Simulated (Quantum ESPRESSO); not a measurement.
# HfS2 (P-3m1): modes at Γ and the response to a field, part 3 of 4

Aim: the zone-centre modes of HfS2 (P-3m1).

Quantum ESPRESSO 7.5; DFT LDA, scalar-relativistic, plane waves, PseudoDojo norm-conserving pseudopotentials.

So far. Step 2 (A probe with smearing): A gap of 1.1 eV opens on this mesh, so the crystal is taken as an insulator; the start stands at -4.7 GPa. Step 5 (Ground state): The cell stands at -0.011 GPa, close enough for phonons. The relaxed cell has a = 3.546, c = 5.655 Å (conventional setting).

**6. Linear response at Γ**

At q = 0 one unit cell holds all displacements; symmetry groups them into irreducible representations that are solved one by one. The response to a field gives ε∞ and the Born charges, which polar modes need.

File ph.in:

```
phonons
 &inputph
    prefix='x',
    outdir='./tmp',
    fildyn='g.dyn',
    tr2_ph=1.0d-18,
    epsil=.true.,
 /
0.000000000000 0.000000000000 0.000000000000
```

Launch:

```sh
> OMP_NUM_THREADS=1 mpirun -n 4 ph.x -nk 4 -in ph.in > ph.out
```

Output:

```text
[banners, grids, parts of the stress and lines that vanish by symmetry left out]
[banner, memory and clock lines left out]
Program PHONON v.7.5

     ./tmp/x.save/

     IMPORTANT: XC functional enforced from input :
     Exchange-correlation= PW
                           (   1   4   0   0   0   0   0)
     Any further DFT definition will be discarded
     Please, verify this is what you really want

     G-vector sticks info

     Reading collected, re-writing distributed wavefunctions in ./tmp/

     Number and degeneracy of irreps per q-point
       N         xq(1)         xq(2)         xq(3)   N irreps
       1   0.000000000   0.000000000   0.000000000       6
        1   2   1   1   2   2

     Calculation of q =    0.0000000   0.0000000   0.0000000

     phonons

     bravais-lattice index     =            4
     lattice parameter (alat)  =       6.7016  a.u.
     unit-cell volume          =     415.6147 (a.u.)^3
     number of atoms/cell      =            3
     number of atomic types    =            2
     kinetic-energy cut-off    =      50.0000  Ry
     charge density cut-off    =     200.0000  Ry
     convergence threshold     =      1.0E-18
     beta                      =       0.7000
     number of iterations used =            4
     Exchange-correlation= PW
                           (   1   4   0   0   0   0   0)

     celldm(1)=    6.70163  celldm(2)=    0.00000  celldm(3)=    1.59448
     celldm(4)=    0.00000  celldm(5)=    0.00000  celldm(6)=    0.00000

     crystal axes: (cart. coord. in units of alat)
               a(1) = (  1.0000  0.0000  0.0000 )
               a(2) = ( -0.5000  0.8660  0.0000 )
               a(3) = (  0.0000  0.0000  1.5945 )

     reciprocal axes: (cart. coord. in units 2 pi/alat)
               b(1) = (  1.0000  0.5774 -0.0000 )
               b(2) = (  0.0000  1.1547  0.0000 )
               b(3) = (  0.0000 -0.0000  0.6272 )

     Atoms inside the unit cell:

     Cartesian axes

     site n.  atom      mass           positions (alat units)
        1  Hf    178.4900   tau(    1) = (    0.00000    0.00000    0.00000  )
        2  S      32.0600   tau(    2) = (    0.50000    0.28868    1.18775  )
        3  S      32.0600   tau(    3) = (   -0.00000    0.57735    0.40673  )

     Computing dynamical matrix for
                    q = (   0.0000000   0.0000000   0.0000000 )

     13 Sym.Ops. (with q -> -q+G )

     G cutoff =  227.5257  (  19861 G-vectors)     FFT grid: ( 32, 32, 50)
     number of k points=    43
                       cart. coord. in units 2pi/alat
        k(    1) = (   0.0000000   0.0000000   0.0000000), wk =   0.0061728
        k(    2) = (   0.0000000   0.0000000   0.1567906), wk =   0.0123457
        k(    3) = (   0.0000000   0.0000000  -0.3135813), wk =   0.0061728
        [... further k-points left out ...]

     PseudoPot. # 1 for Hf read from file:
     ./pseudo/Hf.upf
     Pseudo is Norm-conserving + core correction, Zval = 12.0
     Using radial grid of 1618 points,  8 beta functions with:
                l(1) =   0
                l(2) =   0
                l(3) =   1
                l(4) =   1
                l(5) =   2
                l(6) =   2
                l(7) =   3
                l(8) =   3

     PseudoPot. # 2 for S  read from file:
     ./pseudo/S.upf
     Pseudo is Norm-conserving + core correction, Zval =  6.0
     Using radial grid of 1132 points,  6 beta functions with:
                l(1) =   0
                l(2) =   0
                l(3) =   1
                l(4) =   1
                l(5) =   2
                l(6) =   2

     Mode symmetry, D_3d (-3m)  point group:

     Electric field:
     Dielectric constant
     Born effective charges as d Force / d E

     Atomic displacements:
     There are    6 irreducible representations

     Representation     1      1 modes -  To be done

     Representation     2      2 modes -  To be done

     Representation     3      1 modes -  To be done

     Representation     4      1 modes -  To be done

     Representation     5      2 modes -  To be done

     Representation     6      2 modes -  To be done

     Alpha used in Ewald sum =   1.9000

     Electric Fields Calculation

      iter #   1   av.it.:  10.0
      thresh= 1.000E-02 alpha_mix =  0.700 |ddv_scf|^2 =  8.735E-06

      iter #   2   av.it.:  15.4
      thresh= 2.955E-04 alpha_mix =  0.700 |ddv_scf|^2 =  1.824E-05

      iter #   3   av.it.:  12.6
      thresh= 4.270E-04 alpha_mix =  0.700 |ddv_scf|^2 =  2.529E-08

      iter #   4   av.it.:  16.6
      thresh= 1.590E-05 alpha_mix =  0.700 |ddv_scf|^2 =  5.054E-10

      iter #   5   av.it.:  16.3
      thresh= 2.248E-06 alpha_mix =  0.700 |ddv_scf|^2 =  1.609E-11

      iter #   6   av.it.:  16.4
      thresh= 4.012E-07 alpha_mix =  0.700 |ddv_scf|^2 =  6.851E-13

      iter #   7   av.it.:  15.3
      thresh= 8.277E-08 alpha_mix =  0.700 |ddv_scf|^2 =  3.680E-14

      iter #   8   av.it.:  15.7
      thresh= 1.918E-08 alpha_mix =  0.700 |ddv_scf|^2 =  3.190E-16

      iter #   9   av.it.:  16.7
      thresh= 1.786E-09 alpha_mix =  0.700 |ddv_scf|^2 =  1.964E-17

      iter #  10   av.it.:  16.7
      thresh= 4.431E-10 alpha_mix =  0.700 |ddv_scf|^2 =  1.096E-18

      iter #  11   av.it.:  16.4
      thresh= 1.047E-10 alpha_mix =  0.700 |ddv_scf|^2 =  3.564E-20

     End of electric fields calculation

          Dielectric constant in cartesian axis

          (      12.865255123       0.000000000       0.000000000 )
          (      -0.000000000      12.865255123       0.000000000 )
          (       0.000000000      -0.000000000       6.883332017 )

          Effective charges (d Force / dE) in cartesian axis without acoustic sum rule applied (asr)

           atom    1  Hf    Mean Z*:        5.42282
      Ex  (        7.04561       -0.00000        0.00000 )
      Ey  (       -0.00000        7.04561        0.00000 )
      Ez  (        0.00000       -0.00000        2.17724 )
           atom    2  S     Mean Z*:       -2.74674
      Ex  (       -3.57320        0.00000        0.00000 )
      Ey  (        0.00000       -3.57320       -0.00000 )
      Ez  (        0.00000       -0.00000       -1.09383 )
           atom    3  S     Mean Z*:       -2.74674
      Ex  (       -3.57320        0.00000        0.00000 )
      Ey  (        0.00000       -3.57320       -0.00000 )
      Ez  (        0.00000        0.00000       -1.09383 )

          Effective charges Sum: Mean:       -0.07066
             -0.10079        0.00000        0.00000
              0.00000       -0.10079       -0.00000
              0.00000       -0.00000       -0.01041

          Effective charges (d Force / dE) in cartesian axis with asr applied:
           atom    1  Hf    Mean Z*:        5.44638
      E*x (        7.07921       -0.00000        0.00000 )
      E*y (       -0.00000        7.07921        0.00000 )
      E*z (        0.00000       -0.00000        2.18071 )
           atom    2  S     Mean Z*:       -2.72319
      E*x (       -3.53960        0.00000        0.00000 )
      E*y (       -0.00000       -3.53960       -0.00000 )
      E*z (        0.00000       -0.00000       -1.09036 )
           atom    3  S     Mean Z*:       -2.72319
      E*x (       -3.53960        0.00000        0.00000 )
      E*y (        0.00000       -3.53960       -0.00000 )
      E*z (        0.00000        0.00000       -1.09036 )

     Representation #   1 mode #   1

     Self-consistent Calculation

      iter #   1   av.it.:   9.3
      thresh= 1.000E-02 alpha_mix =  0.700 |ddv_scf|^2 =  5.911E-05

      iter #   2   av.it.:  14.5
      thresh= 7.689E-04 alpha_mix =  0.700 |ddv_scf|^2 =  2.122E-04

      iter #   3   av.it.:  13.2
      thresh= 1.457E-03 alpha_mix =  0.700 |ddv_scf|^2 =  4.273E-07

[...]
End of self-consistent calculation

     Convergence has been achieved

     Representation #   2 modes #   2   3

     Self-consistent Calculation

[...]
End of self-consistent calculation

     Convergence has been achieved

     Representation #   3 mode #   4

     Self-consistent Calculation

[...]
End of self-consistent calculation

     Convergence has been achieved

     Representation #   4 mode #   5

     Self-consistent Calculation

[...]
End of self-consistent calculation

     Convergence has been achieved

     Representation #   5 modes #   6   7

     Self-consistent Calculation

[...]
End of self-consistent calculation

     Convergence has been achieved

     Representation #   6 modes #   8   9

     Self-consistent Calculation

[...]
iter #   2   av.it.:  16.1
      thresh= 1.390E-04 alpha_mix =  0.700 |ddv_scf|^2 =  1.954E-07

      iter #   3   av.it.:  16.3
      thresh= 4.420E-05 alpha_mix =  0.700 |ddv_scf|^2 =  1.388E-09

      iter #   4   av.it.:  16.1
      thresh= 3.725E-06 alpha_mix =  0.700 |ddv_scf|^2 =  3.961E-11

      iter #   5   av.it.:  16.2
      thresh= 6.294E-07 alpha_mix =  0.700 |ddv_scf|^2 =  2.070E-13

      iter #   6   av.it.:  16.3
      thresh= 4.550E-08 alpha_mix =  0.700 |ddv_scf|^2 =  1.195E-15

      iter #   7   av.it.:  16.0
      thresh= 3.456E-09 alpha_mix =  0.700 |ddv_scf|^2 =  3.567E-17

      iter #   8   av.it.:  16.1
      thresh= 5.972E-10 alpha_mix =  0.700 |ddv_scf|^2 =  5.722E-19

     End of self-consistent calculation

     Convergence has been achieved

     Number of q in the star =    1
     List of q in the star:
          1   0.000000000   0.000000000   0.000000000

          Dielectric constant in cartesian axis

          (      12.865255123       0.000000000       0.000000000 )
          (      -0.000000000      12.865255123       0.000000000 )
          (       0.000000000      -0.000000000       6.883332017 )

          Effective charges (d Force / dE) in cartesian axis without acoustic sum rule applied (asr)

           atom    1  Hf    Mean Z*:        5.42282
      Ex  (        7.04561       -0.00000        0.00000 )
      Ey  (       -0.00000        7.04561        0.00000 )
      Ez  (        0.00000       -0.00000        2.17724 )
           atom    2  S     Mean Z*:       -2.74674
      Ex  (       -3.57320        0.00000        0.00000 )
      Ey  (        0.00000       -3.57320       -0.00000 )
      Ez  (        0.00000       -0.00000       -1.09383 )
           atom    3  S     Mean Z*:       -2.74674
      Ex  (       -3.57320        0.00000        0.00000 )
      Ey  (        0.00000       -3.57320       -0.00000 )
      Ez  (        0.00000        0.00000       -1.09383 )

          Effective charges Sum: Mean:       -0.07066
             -0.10079        0.00000        0.00000
              0.00000       -0.10079       -0.00000
              0.00000       -0.00000       -0.01041

          Effective charges (d Force / dE) in cartesian axis with asr applied:
           atom    1  Hf    Mean Z*:        5.44638
      E*x (        7.07921       -0.00000        0.00000 )
      E*y (       -0.00000        7.07921        0.00000 )
      E*z (        0.00000       -0.00000        2.18071 )
           atom    2  S     Mean Z*:       -2.72319
      E*x (       -3.53960        0.00000        0.00000 )
      E*y (       -0.00000       -3.53960       -0.00000 )
      E*z (        0.00000       -0.00000       -1.09036 )
           atom    3  S     Mean Z*:       -2.72319
      E*x (       -3.53960        0.00000        0.00000 )
      E*y (        0.00000       -3.53960       -0.00000 )
      E*z (        0.00000        0.00000       -1.09036 )

     Diagonalizing the dynamical matrix

     q = (    0.000000000   0.000000000   0.000000000 )

 **************************************************************************
     freq (    1) =       0.015236 [THz] =       0.508204 [cm-1]
     freq (    2) =       0.020584 [THz] =       0.686621 [cm-1]
     freq (    3) =       0.020584 [THz] =       0.686621 [cm-1]
     freq (    4) =       4.653346 [THz] =     155.218922 [cm-1]
     freq (    5) =       4.653346 [THz] =     155.218922 [cm-1]
     freq (    6) =       7.957659 [THz] =     265.438916 [cm-1]
     freq (    7) =       7.957659 [THz] =     265.438916 [cm-1]
     freq (    8) =       9.269080 [THz] =     309.183242 [cm-1]
     freq (    9) =      10.071742 [THz] =     335.957161 [cm-1]
 **************************************************************************

     Mode symmetry, D_3d (-3m)  point group:

     freq (   1-   1) =          0.5  [cm-1]   --> A_2u L_2'       I
     freq (   2-   3) =          0.7  [cm-1]   --> E_u  L_3'       I
     freq (   4-   5) =        155.2  [cm-1]   --> E_u  L_3'       I
     freq (   6-   7) =        265.4  [cm-1]   --> E_g  L_3        R
     freq (   8-   8) =        309.2  [cm-1]   --> A_2u L_2'       I
     freq (   9-   9) =        336.0  [cm-1]   --> A_1g L_1        R
```

Run time: 3.7 min. Hardware: 4 MPI ranks of Arm Neoverse V2, shared host.

This step gave:

```
miss of the charge sum rule                                       : 0.1008 e
largest acoustic frequency at the zone centre before the sum rule : 0.69 cm⁻¹
highest optical zone-centre mode (no LO-TO term)                  : 336.0 cm⁻¹
lowest optical zone-centre mode                                   : 155.2 cm⁻¹
mean high-frequency dielectric constant                           : 10.87
largest Born charge in size (third of the trace)                  : 5.423 e
```

Born charge (rows field, columns displacement), before the sum rule (e), principal values of the symmetric part by kind of site:

```csv
atom,atoms with these values,low,middle,high,mean
Hf1,1,2.18,7.05,7.05,5.42
S2,2,-3.57,-3.57,-1.09,-2.75
```

In full for S2:

```
-3.57  0.00  0.00
 0.00 -3.57  0.00
 0.00  0.00 -1.09
```

High-frequency dielectric tensor:

```
12.87  0.00  0.00
 0.00 12.87  0.00
 0.00  0.00  6.88
```

The acoustic modes at Γ come out as far as 0.7 cm⁻¹ from zero, where they should vanish, a small numerical error; the Born charges miss their sum rule by 0.10 e, too much: mesh or cutoff is short for the field response.

**7. Zone-centre analysis**

A rigid shift of the crystal must cost nothing, but grids and finite bases break this; the acoustic sum rule is imposed before the matrix is diagonalised again. With Born charges the intensities follow, and the static dielectric tensor.

File dynmat.in:

```
 &input
    fildyn='g.dyn',
    asr='crystal',
    fileig='dynmat.eig',
    lperm=.true.,
 /
```

Launch:

```sh
> dynmat.x -in dynmat.in > dynmat.out
```

Output:

```text
[banner, memory and clock lines left out]
Program DYNMAT v.7.5

     Reading Dynamical Matrix from file g.dyn
     ...Force constants read
     ...epsilon and Z* read
     Acoustic Sum Rule: || Z*(ASR) - Z*(orig)|| =    8.251520E-02
     Acoustic Sum Rule: ||dyn(ASR) - dyn(orig)||=    1.208336E-05
     A direction for q was not specified:TO-LO splitting will be absent

     Polarizability (A^3 units)
     multiply by 0.233077 for Clausius-Mossotti correction
        58.151577   -0.000000    0.000000
         0.000000   58.151577   -0.000000
         0.000000    0.000000   28.834191

     IR activities are in (D/A)^2/amu units

# mode   [cm-1]    [THz]      IR
    1      0.00    0.0000    0.0000
    2      0.00    0.0000    0.0000
    3      0.00    0.0000    0.0000
    4    155.22    4.6535   24.5098
    5    155.22    4.6535   24.5098
    6    265.44    7.9577    0.0000
    7    265.44    7.9577    0.0000
    8    309.18    9.2691    2.3258
    9    335.96   10.0717    0.0000

Electronic dielectric permittivity tensor (relative, adimensional)
        12.865255   -0.000000    0.000000
         0.000000   12.865255   -0.000000
         0.000000    0.000000    6.883332

 ... with zone-center polar mode contributions
        48.093095    0.000000    0.000000
         0.000000   48.093095   -0.000000
         0.000000   -0.000000    7.725873

[end of the log left out, with the tail of the file of modes that dynmat.x writes under the same name]
```

The job ended after 0.47 s (1 thread).

Read from the output:

```yaml
mean_static_dielectric_constant: 34.64
```

Unit eigenvectors of the mass-weighted matrix after the sum rule; no LO-TO term. The modes at Γ (shares of kinetic energy by element, %):

| mode | frequency (cm⁻¹) | symmetry | Hf % | S % |
| --- | --- | --- | --- | --- |
| 1 | 0.0 | acoustic | 74 | 26 |
| 2 | 0.0 | acoustic | 74 | 26 |
| 3 | 0.0 | acoustic | 74 | 26 |
| 4 | 155.2 | Eu | 26 | 74 |
| 5 | 155.2 | Eu | 26 | 74 |
| 6 | 265.4 | Eg | 0 | 100 |
| 7 | 265.4 | Eg | 0 | 100 |
| 8 | 309.2 | A2u | 26 | 74 |
| 9 | 336.0 | A1g | 0 | 100 |

Displacements in mode 4 (155.2 cm⁻¹), the largest set to 1:
```
Hf1 -0.11 -0.36  0.00
S2   0.31  1.00  0.00
S3   0.31  1.00  0.00
```

Displacements in mode 6 (265.4 cm⁻¹), the largest set to 1:
```
Hf1  0.00  0.00  0.00
S2   0.93  1.00  0.00
S3  -0.93 -1.00  0.00
```

Degenerate modes summed, no LO-TO term. Infrared lines, with heights relative to the strongest:

```
position (cm⁻¹)  lines merged  label  IR intensity, relative
            155             2     Eu                     100
            265             2     Eg                     0.0
            309             1    A2u                     4.7
            336             1    A1g                     0.0
```

Static dielectric tensor (ions relaxed, fixed cell):

```
48.09  0.00  0.00
 0.00 48.09  0.00
 0.00  0.00  7.73
```

The rule moves no optical mode by more than 0.1 cm⁻¹.

**8. Modes along a direction of q (1 0 0)**

A longitudinal polar mode sets up a macroscopic field that stiffens it; the term hangs on the direction from which q goes to zero.

File dynmat.in:

```
 &input
    fildyn='g.dyn',
    asr='crystal',
    fileig='dynmat.eig',
    q(1)=1.0,
    q(2)=0.0,
    q(3)=0.0,
 /
```

Launch:

```sh
> dynmat.x -in dynmat.in > dynmat.out
```

Output:

```text
[banner, memory and clock lines left out]
Program DYNMAT v.7.5

     Reading Dynamical Matrix from file g.dyn
     ...Force constants read
     ...epsilon and Z* read
     Acoustic Sum Rule: || Z*(ASR) - Z*(orig)|| =    8.251520E-02
     Acoustic Sum Rule: ||dyn(ASR) - dyn(orig)||=    1.208336E-05

     Polarizability (A^3 units)
     multiply by 0.233077 for Clausius-Mossotti correction
        58.151577   -0.000000    0.000000
         0.000000   58.151577   -0.000000
         0.000000    0.000000   28.834191

     IR activities are in (D/A)^2/amu units

# mode   [cm-1]    [THz]      IR
    1     -0.00   -0.0000    0.0000
    2      0.00    0.0000    0.0000
    3      0.00    0.0000    0.0000
    4    155.22    4.6535   24.5098
    5    265.44    7.9577    0.0000
    6    265.44    7.9577    0.0000
    7    300.12    8.9972   24.5098
    8    309.18    9.2691    2.3258
    9    335.96   10.0717    0.0000

[end of the log left out, with the tail of the file of modes that dynmat.x writes under the same name]
```

Wall time 0.47 s (1 thread).

Read from the output:

| Item | Value |
| --- | --- |
| highest mode moved by the LO-TO term | 300.1 cm⁻¹ |

Zone-centre frequencies as printed; negative means imaginary. Modes:

| mode | frequency (cm⁻¹) |
| --- | --- |
| 1 | 0 |
| 2 | 0 |
| 3 | 0 |
| 4 | 155.2 |
| 5 | 265.4 |
| 6 | 265.4 |
| 7 | 300.1 |
| 8 | 309.2 |
| 9 | 336 |

The field moves one mode, from 155 to 300 cm⁻¹; the others stay.

(Continued in part 4 of 4.)

[Host names and launcher messages were left out of these logs when they were recorded.]

[Logs are printed without paths, hosts, clocks, repeated set-up lines and the standing remarks that a program may print on its own settings, such as how far it seeks lower states.]

[Hosts, paths, dates, database ids (printed as entryN), source tags and the programs' standing remarks are cut or masked in the printed files.]
